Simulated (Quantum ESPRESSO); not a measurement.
# PtTe2: valence-band photoemission, part 6 of 16

Aim: the valence spectrum of PtTe2 from He I to hard X-rays, and which orbitals make each feature.

From the literature, measured:
- Band energy, type-II Dirac point, binding energy below Fermi level: 0.8 eV (ARPES (earlier work); rounded literature ARPES value quoted in the introduction). Quoted in “Topological Type-II Dirac Fermions Approaching the Fermi Level in a Transition Metal Dichalcogenide NiTe2”, 2018, arxiv:1808.07610.
- Band energy, type-II Dirac point, depth below the Fermi level: 0.8 eV (observed value quoted from earlier work; Rounded literature value quoted in passing; depth is relative to the Fermi level, so it depends on the doping of the cited sample.). Quoted in “Defect-induced helicity dependent terahertz emission in Dirac semimetal PtTe2 thin films”, 2024, pmc:10960839.
- Band energy, new 3D Dirac-like dispersion, seen near kz of D, relative to Fermi level: -1.4 eV (ARPES; flux-grown single crystal; Dirac-like feature marked by arrow in ARPES map; energy belongs to a kz near the bulk Dirac point D). “New three-dimensional dispersion in the type-II Dirac semimetals PtTe2 and PdTe2 revealed through Angle Resolved Photoemission Spectroscopy”, 2024, arxiv:2312.15371.

Quantum ESPRESSO 7.5; DFT, PBE, plane waves, ultrasoft GBRV pseudopotentials, scalar-relativistic (the session's first sound run).

So far. Step 5 (The base run: bands): Of the bands kept, 3 cross the Fermi level on this path. Step 6 (With spin–orbit coupling: self-consistent run): The run ends at a pressure of 9.37 GPa, with forces up to 1.1 eV/Å.

The database entry behind the starting cell differs from later determinations by our own check (about 0.4 % short, ideal inner coordinate), so it need not match the best structure at ambient conditions.

## 7. With spin–orbit coupling: levels for the DOS

Level of this step: DFT, PBE, plane waves, norm-conserving PseudoDojo pseudopotentials, with spin-orbit coupling (Quantum ESPRESSO).

The levels for the density of states are solved on the fixed potential, without another SCF cycle.

Contents of nscf.in:

```
&control
  calculation = 'nscf'
  prefix = 'pes'
  outdir = './tmp'
  pseudo_dir = './pp'
  verbosity = 'high'
/
&system
  ibrav = 0
  nat = 3
  ntyp = 2
  ecutwfc = 84.0
  ecutrho = 336.0
  occupations = 'smearing'
  nbnd = 70
  smearing = 'fd'
  degauss = 0.00147
  noncolin = .true.
  lspinorb = .true.
/
&electrons
  conv_thr = 1.8e-08
  mixing_beta = 0.5
  electron_maxstep = 120
  diago_full_acc = .true.
/
ATOMIC_SPECIES
Pt 195.0840 Pt.upf
Te 127.6000 Te.upf
CELL_PARAMETERS angstrom
 4.010000000 0.000000000 0.000000000
 -2.005000000 3.472761869 0.000000000
 0.000000000 0.000000000 5.201000000
ATOMIC_POSITIONS crystal
Pt 0.000000000 0.000000000 0.000000000
Te 0.666666667 0.333333333 0.750000000
Te 0.333333333 0.666666667 0.250000000
K_POINTS automatic
12 12 8 0 0 0
```

On the command line:

```console
> OMP_NUM_THREADS=1 mpirun -n 4 pw.x -nk 4 -in nscf.in > nscf.out
```

The program printed:

```text
[banner, memory and clock lines left out]
Program PWSCF v.7.5 starts

          URL

     Atomic positions and unit cell read from directory:
     ./tmp/pes.save/

     Message from routine setup:
     using ibrav=0 with symmetry is DISCOURAGED, use correct ibrav instead

     G-vector sticks info

     bravais-lattice index     =            0
     lattice parameter (alat)  =       7.5778  a.u.
     unit-cell volume          =     488.7681 (a.u.)^3
     number of atoms/cell      =            3
     number of atomic types    =            2
     number of electrons       =        50.00
     number of Kohn-Sham states=           70
     kinetic-energy cutoff     =      84.0000  Ry
     charge density cutoff     =     336.0000  Ry
     Exchange-correlation= PBE
                           (   1   4   3   4   0   0   0)
     Non magnetic calculation with spin-orbit

     celldm(1)=   7.577802  celldm(2)=   0.000000  celldm(3)=   0.000000
     celldm(4)=   0.000000  celldm(5)=   0.000000  celldm(6)=   0.000000

     crystal axes: (cart. coord. in units of alat)
               a(1) = (   1.000000   0.000000   0.000000 )
               a(2) = (  -0.500000   0.866025   0.000000 )
               a(3) = (   0.000000   0.000000   1.297007 )

     reciprocal axes: (cart. coord. in units 2 pi/alat)
               b(1) = (  1.000000  0.577350 -0.000000 )
               b(2) = (  0.000000  1.154701  0.000000 )
               b(3) = (  0.000000 -0.000000  0.771006 )

     PseudoPot. # 1 for Pt read from file:
     ./pp/Pt.upf
     Pseudo is Norm-conserving + core correction, Zval = 18.0
     Generated using ONCVPSP code by D. R. Hamann
     Using radial grid of 1374 points, 14 beta functions with:
                l(1) =   0
                l(2) =   0
                l(3) =   1
                l(4) =   1
                l(5) =   1
                l(6) =   1
                l(7) =   2
                l(8) =   2
                l(9) =   2
               l(10) =   2
               l(11) =   3
               l(12) =   3
               l(13) =   3
               l(14) =   3

     PseudoPot. # 2 for Te read from file:
     ./pp/Te.upf
     Pseudo is Norm-conserving + core correction, Zval = 16.0
     Generated using ONCVPSP code by D. R. Hamann
     Using radial grid of 1324 points, 10 beta functions with:
                l(1) =   0
                l(2) =   0
                l(3) =   1
                l(4) =   1
                l(5) =   1
                l(6) =   1
                l(7) =   2
                l(8) =   2
                l(9) =   2
               l(10) =   2

     atomic species   valence    mass     pseudopotential
     Pt               18.00   195.08400     Pt( 1.00)
     Te               16.00   127.60000     Te( 1.00)

     12 Sym. Ops., with inversion, found

                                    s                        frac. trans.

      isym =  1     identity

 cryst.   s( 1) = (     1          0          0      )
                  (     0          1          0      )
                  (     0          0          1      )

 cart.    s( 1) = (  1.0000000  0.0000000  0.0000000 )
                  (  0.0000000  1.0000000  0.0000000 )
                  (  0.0000000  0.0000000  1.0000000 )

      isym =  2     180 deg rotation - cart. axis [1,0,0]

 cryst.   s( 2) = (     1          0          0      )
                  (    -1         -1          0      )
                  (     0          0         -1      )

 cart.    s( 2) = (  1.0000000  0.0000000  0.0000000 )
                  (  0.0000000 -1.0000000  0.0000000 )
                  (  0.0000000  0.0000000 -1.0000000 )

      isym =  3     120 deg rotation - cryst. axis [0,0,1]

 cryst.   s( 3) = (     0          1          0      )
                  (    -1         -1          0      )
                  (     0          0          1      )

 cart.    s( 3) = ( -0.5000000 -0.8660254  0.0000000 )
                  (  0.8660254 -0.5000000  0.0000000 )
                  (  0.0000000  0.0000000  1.0000000 )

      isym =  4     120 deg rotation - cryst. axis [0,0,-1]

 cryst.   s( 4) = (    -1         -1          0      )
                  (     1          0          0      )
                  (     0          0          1      )

 cart.    s( 4) = ( -0.5000000  0.8660254  0.0000000 )
                  ( -0.8660254 -0.5000000  0.0000000 )
                  (  0.0000000  0.0000000  1.0000000 )

      isym =  5     180 deg rotation - cryst. axis [0,1,0]

 cryst.   s( 5) = (    -1         -1          0      )
[...]
cart.    s( 5) = ( -0.5000000 -0.8660254  0.0000000 )
[...]
isym =  6     180 deg rotation - cryst. axis [1,1,0]

 cryst.   s( 6) = (     0          1          0      )
[...]
cart.    s( 6) = ( -0.5000000  0.8660254  0.0000000 )
[...]
isym =  7     inversion

 cryst.   s( 7) = (    -1          0          0      )
[...]
cart.    s( 7) = ( -1.0000000  0.0000000  0.0000000 )
[...]
isym =  8     inv. 180 deg rotation - cart. axis [1,0,0]

 cryst.   s( 8) = (    -1          0          0      )
[...]
cart.    s( 8) = ( -1.0000000  0.0000000  0.0000000 )
[...]
isym =  9     inv. 120 deg rotation - cryst. axis [0,0,1]

 cryst.   s( 9) = (     0         -1          0      )
[...]
cart.    s( 9) = (  0.5000000  0.8660254  0.0000000 )
[...]
isym = 10     inv. 120 deg rotation - cryst. axis [0,0,-1]

 cryst.   s(10) = (     1          1          0      )
[...]
cart.    s(10) = (  0.5000000 -0.8660254  0.0000000 )
[...]
isym = 11     inv. 180 deg rotation - cryst. axis [0,1,0]

 cryst.   s(11) = (     1          1          0      )
                  (     0         -1          0      )
                  (     0          0          1      )

 cart.    s(11) = (  0.5000000  0.8660254  0.0000000 )
                  (  0.8660254 -0.5000000  0.0000000 )
                  (  0.0000000  0.0000000  1.0000000 )

      isym = 12     inv. 180 deg rotation - cryst. axis [1,1,0]

 cryst.   s(12) = (     0         -1          0      )
                  (    -1          0          0      )
                  (     0          0          1      )

 cart.    s(12) = (  0.5000000 -0.8660254  0.0000000 )
                  ( -0.8660254 -0.5000000  0.0000000 )
                  (  0.0000000  0.0000000  1.0000000 )

   Cartesian axes

     site n.     atom                  positions (alat units)
         1        Pt     tau(   1) = (   0.0000000   0.0000000   0.0000000  )
[...]
Computing kpt #:    33  of    33 on this pool

     ethr =  3.60E-11,  avg # of iterations = 35.3

     End of band structure calculation

          k = 0.0000 0.0000 0.0000 (  6353 PWs)   bands (ev):

   -84.7986 -84.7986 -50.0947 -50.0947 -35.2017 -35.2017 -35.1145 -35.1145
   -24.0448 -24.0448 -24.0448 -24.0448 -24.0366 -24.0366 -24.0321 -24.0321
   -22.5869 -22.5869 -22.5813 -22.5813 -22.5775 -22.5775 -22.5759 -22.5759
   -22.5697 -22.5697 -22.5641 -22.5641   0.1170   0.1170   3.6843   3.6843
     7.4671   7.4671   8.0707   8.0707   8.3179   8.3179  10.1827  10.1827
    10.5366  10.5366  11.8315  11.8315  13.2234  13.2234  14.2701  14.2701
    15.5566  15.5566  15.6696  15.6696  15.8565  15.8565  17.1523  17.1523
    18.8383  18.8383  19.9376  19.9376  20.5467  20.5467  23.8085  23.8085
    23.8934  23.8934  24.4022  24.4022  24.4832  24.4832

     occupation numbers
     1.0000   1.0000   1.0000   1.0000   1.0000   1.0000   1.0000   1.0000
     1.0000   1.0000   1.0000   1.0000   1.0000   1.0000   1.0000   1.0000
     1.0000   1.0000   1.0000   1.0000   1.0000   1.0000   1.0000   1.0000
     1.0000   1.0000   1.0000   1.0000   1.0000   1.0000   1.0000   1.0000
     1.0000   1.0000   1.0000   1.0000   1.0000   1.0000   1.0000   1.0000
     1.0000   1.0000   1.0000   1.0000   1.0000   1.0000   1.0000   1.0000
     0.0000   0.0000   0.0000   0.0000   0.0000   0.0000   0.0000   0.0000
     0.0000   0.0000   0.0000   0.0000   0.0000   0.0000   0.0000   0.0000
     0.0000   0.0000   0.0000   0.0000   0.0000   0.0000

          k = 0.0000 0.0000 0.0964 (  6335 PWs)   bands (ev):

[...]
23.8226  23.8226  23.9995  23.9995  24.1287  24.1287

     occupation numbers
[...]
0.0000   0.0000   0.0000   0.0000   0.0000   0.0000

          k = 0.0000 0.0000 0.1928 (  6359 PWs)   bands (ev):

[...]
22.9907  22.9907  23.0024  23.0024  23.5457  23.5457

     occupation numbers
[...]
0.0000   0.0000   0.0000   0.0000   0.0000   0.0000

          k = 0.0000 0.0000 0.2891 (  6322 PWs)   bands (ev):

[...]
22.2245  22.2245  22.4574  22.4574  22.4995  22.4995

     occupation numbers
[...]
0.0000   0.0000   0.0000   0.0000   0.0000   0.0000

          k = 0.0000 0.0000-0.3855 (  6292 PWs)   bands (ev):

[...]
21.7822  21.7822  22.2720  22.2720  22.3668  22.3668

     occupation numbers
[...]
0.0000   0.0000   0.0000   0.0000   0.0000   0.0000

          k = 0.0000 0.0962 0.0000 (  6317 PWs)   bands (ev):

[...]
23.3912  23.3912  23.8266  23.8266  24.4283  24.4283

     occupation numbers
[...]
0.0000   0.0000   0.0000   0.0000   0.0000   0.0000

          k = 0.0000 0.0962 0.0964 (  6316 PWs)   bands (ev):

[...]
23.2212  23.2212  24.1289  24.1289  24.5448  24.5448

     occupation numbers
[...]
0.0000   0.0000   0.0000   0.0000   0.0000   0.0000

          k = 0.0000 0.0962 0.1928 (  6327 PWs)   bands (ev):

[...]
22.7676  22.7676  23.8091  23.8091  24.1446  24.1446

     occupation numbers
[...]
0.0000   0.0000   0.0000   0.0000   0.0000   0.0000

          k = 0.0000 0.0962 0.2891 (  6326 PWs)   bands (ev):

[...]
occupation numbers
[...]
k = 0.0000 0.0962-0.3855 (  6344 PWs)   bands (ev):

[...]
occupation numbers
[...]
k = 0.0000 0.1925 0.0000 (  6327 PWs)   bands (ev):

[...]
occupation numbers
[...]
k = 0.0000 0.1925 0.0964 (  6337 PWs)   bands (ev):

[...]
occupation numbers
[...]
k = 0.0000 0.1925 0.1928 (  6339 PWs)   bands (ev):

[...]
occupation numbers
[...]
k = 0.0000 0.1925 0.2891 (  6350 PWs)   bands (ev):

[...]
occupation numbers
[...]
k = 0.0000 0.1925-0.3855 (  6366 PWs)   bands (ev):

[...]
occupation numbers
[...]
k = 0.0000 0.2887 0.0000 (  6355 PWs)   bands (ev):

[...]
occupation numbers
[...]
k = 0.0000 0.2887 0.0964 (  6346 PWs)   bands (ev):

[...]
k = 0.0000 0.2887 0.1928 (  6350 PWs)   bands (ev):

[...]
k = 0.0000 0.2887 0.2891 (  6346 PWs)   bands (ev):

[...]
k = 0.0000 0.2887-0.3855 (  6358 PWs)   bands (ev):

[...]
k = 0.0000 0.3849-0.3855 (  6362 PWs)   bands (ev):

[...]
k = 0.0000 0.4811-0.3855 (  6330 PWs)   bands (ev):

[...]
k = 0.0000-0.5774 0.0000 (  6368 PWs)   bands (ev):

[...]
k = 0.0000-0.5774 0.0964 (  6356 PWs)   bands (ev):

[...]
k = 0.0000-0.5774 0.1928 (  6358 PWs)   bands (ev):

[...]
k = 0.0000-0.5774 0.2891 (  6362 PWs)   bands (ev):

[...]
k = 0.0000-0.5774-0.3855 (  6352 PWs)   bands (ev):

[...]
k = 0.0833 0.1443-0.3855 (  6358 PWs)   bands (ev):

[...]
k = 0.0833 0.2406-0.3855 (  6354 PWs)   bands (ev):

[...]
1.0000   1.0000   1.0000   1.0000   1.0000  
[... cut ...]
46
[...]
k = 0.1667 0.2887-0.3855 (  6356 PWs)   bands (ev):

[...]
k = 0.1667 0.3849 0.0000 (  6367 PWs)   bands (ev):

[...]
k = 0.1667 0.3849 0.0964 (  6368 PWs)   bands (ev):

[...]
occupation numbers
[...]
k = 0.1667 0.3849 0.1928 (  6367 PWs)   bands (ev):

[...]
occupation numbers
[...]
k = 0.1667 0.3849 0.2891 (  6352 PWs)   bands (ev):

[...]
occupation numbers
[...]
k = 0.1667 0.3849-0.3855 (  6354 PWs)   bands (ev):

[...]
occupation numbers
[...]
k = 0.1667 0.4811 0.0000 (  6374 PWs)   bands (ev):

[...]
24.5525  24.5525  26.4618  26.4618  26.6642  26.6642

     occupation numbers
[...]
0.0000   0.0000   0.0000   0.0000   0.0000   0.0000

          k = 0.1667 0.4811 0.0964 (  6371 PWs)   bands (ev):

[...]
24.9207  24.9207  25.8226  25.8226  26.7680  26.7680

     occupation numbers
[...]
0.0000   0.0000   0.0000   0.0000   0.0000   0.0000

          k = 0.1667 0.4811 0.1928 (  6361 PWs)   bands (ev):

[...]
24.7182  24.7182  25.4514  25.4514  25.7152  25.7152

     occupation numbers
[...]
0.0000   0.0000   0.0000   0.0000   0.0000   0.0000

          k = 0.1667 0.4811 0.2891 (  6349 PWs)   bands (ev):

[...]
23.4418  23.4418  24.3662  24.3662  25.5488  25.5488

     occupation numbers
[...]
1.0000   1.0000   0.0000   0.0000   0.0000   0.0000   0.0000   0.0000
     0.0000   0.0000   0.0000   0.0000   0.0000   0.0000   0.0000   0.0000
     0.0000   0.0000   0.0000   0.0000   0.0000   0.0000

          k = 0.1667 0.4811-0.3855 (  6346 PWs)   bands (ev):

   -84.7986 -84.7986 -50.0952 -50.0952 -35.2051 -35.2051 -35.1155 -35.1155
   -24.0426 -24.0426 -24.0410 -24.0410 -24.0370 -24.0370 -24.0354 -24.0354
   -22.5822 -22.5822 -22.5794 -22.5794 -22.5765 -22.5765 -22.5742 -22.5742
   -22.5701 -22.5701 -22.5672 -22.5672   2.2783   2.2783   2.4987   2.4987
     7.3902   7.3902   8.1068   8.1068   8.9359   8.9359   9.7365   9.7365
     9.9216   9.9216  10.6870  10.6870  11.2314  11.2314  11.8558  11.8558
    12.5335  12.5335  15.9796  15.9796
```

Run time: 6.7 min. Hardware: 4 MPI ranks of Arm Neoverse V1, shared host.

Numbers from this step:

| Property | Result |
| --- | --- |
| Fermi energy | 14.52 eV |

(Part 6 of 16 ends here.)

[Logs are printed without paths, hosts, clocks, repeated set-up lines and the standing remarks that a program may print on its own settings, such as how far it seeks lower states.]

[Hosts, paths, dates, database ids (printed as entryN), source tags and the programs' standing remarks are cut or masked in the printed files.]

[Maps of the electrostatic potential energy from the unnamed code leave out the sawtooth potential of an applied field or a dipole correction, so their vacuum need not be flat; work functions include it.]

[Peak lists hold at most the 14 tallest peaks of each spectrum; further lines can be left out.]
